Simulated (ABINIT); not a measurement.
Planning a run of ABINIT 10.8.3 on BeSe (F-43m). The input:

```
acell 3*1.0 Angstrom
rprim 
  -0.000000000000 2.535000000000 2.535000000000
  2.535000000000 0.000000000000 2.535000000000
  2.535000000000 2.535000000000 -0.000000000000
ntypat 2
znucl 4 34
natom 2
typat 1 2
xred 
  0.000000000000 0.000000000000 0.000000000000
  0.250000000000 0.250000000000 0.250000000000
pp_dirpath "pseudos"
pseudos "Be.upf, Se.upf"
ecut 49
ngkpt 8 8 8
nshiftk 1
shiftk 0 0 0
kptopt 1
chksymbreak 0
nband 15
occopt 1
tolvrs 1e-10
nstep 60
prtwf 0
optforces 0
optstress 0
indata_prefix "in"
outdata_prefix "out"
tmpdata_prefix "tmp"
```

The database entry behind the starting cell differs from later determinations by our own check (about 1.3 % short), so it need not match the best structure at ambient conditions.

```sh
OMP_NUM_THREADS=1 mpirun -n 4 abinit run.abi > log
```

Estimate wall time and host memory on 4 MPI ranks of Arm Neoverse N1, shared host.

It took 31 s; on shared hardware allow 16 s to 62 s. Peak host memory was 0.33 GiB.

[Paths, hosts, dates, memory and timing lines, banners, echoed tables and standing remarks are left out of the program output.]

[Logs are printed without paths, hosts, clocks, repeated set-up lines and the standing remarks that a program may print on its own settings, such as how far it seeks lower states.]

[Runs of the session that timed out or met a known fault of the program may be left out.]

[Hosts, paths, dates, database ids (printed as entryN), source tags and the programs' standing remarks are cut or masked in the printed files.]

[G0W0 gaps are taken among the corrected bands and points alone; a level outside them can change the order at an edge.]

[Where the unnamed code stands beside ABINIT at settings called matched, ABINIT's density can come from a denser mesh and the files from another edition; pairs whose starting gaps differed by over 0.03 eV were left out, so agreement reads better than it is.]
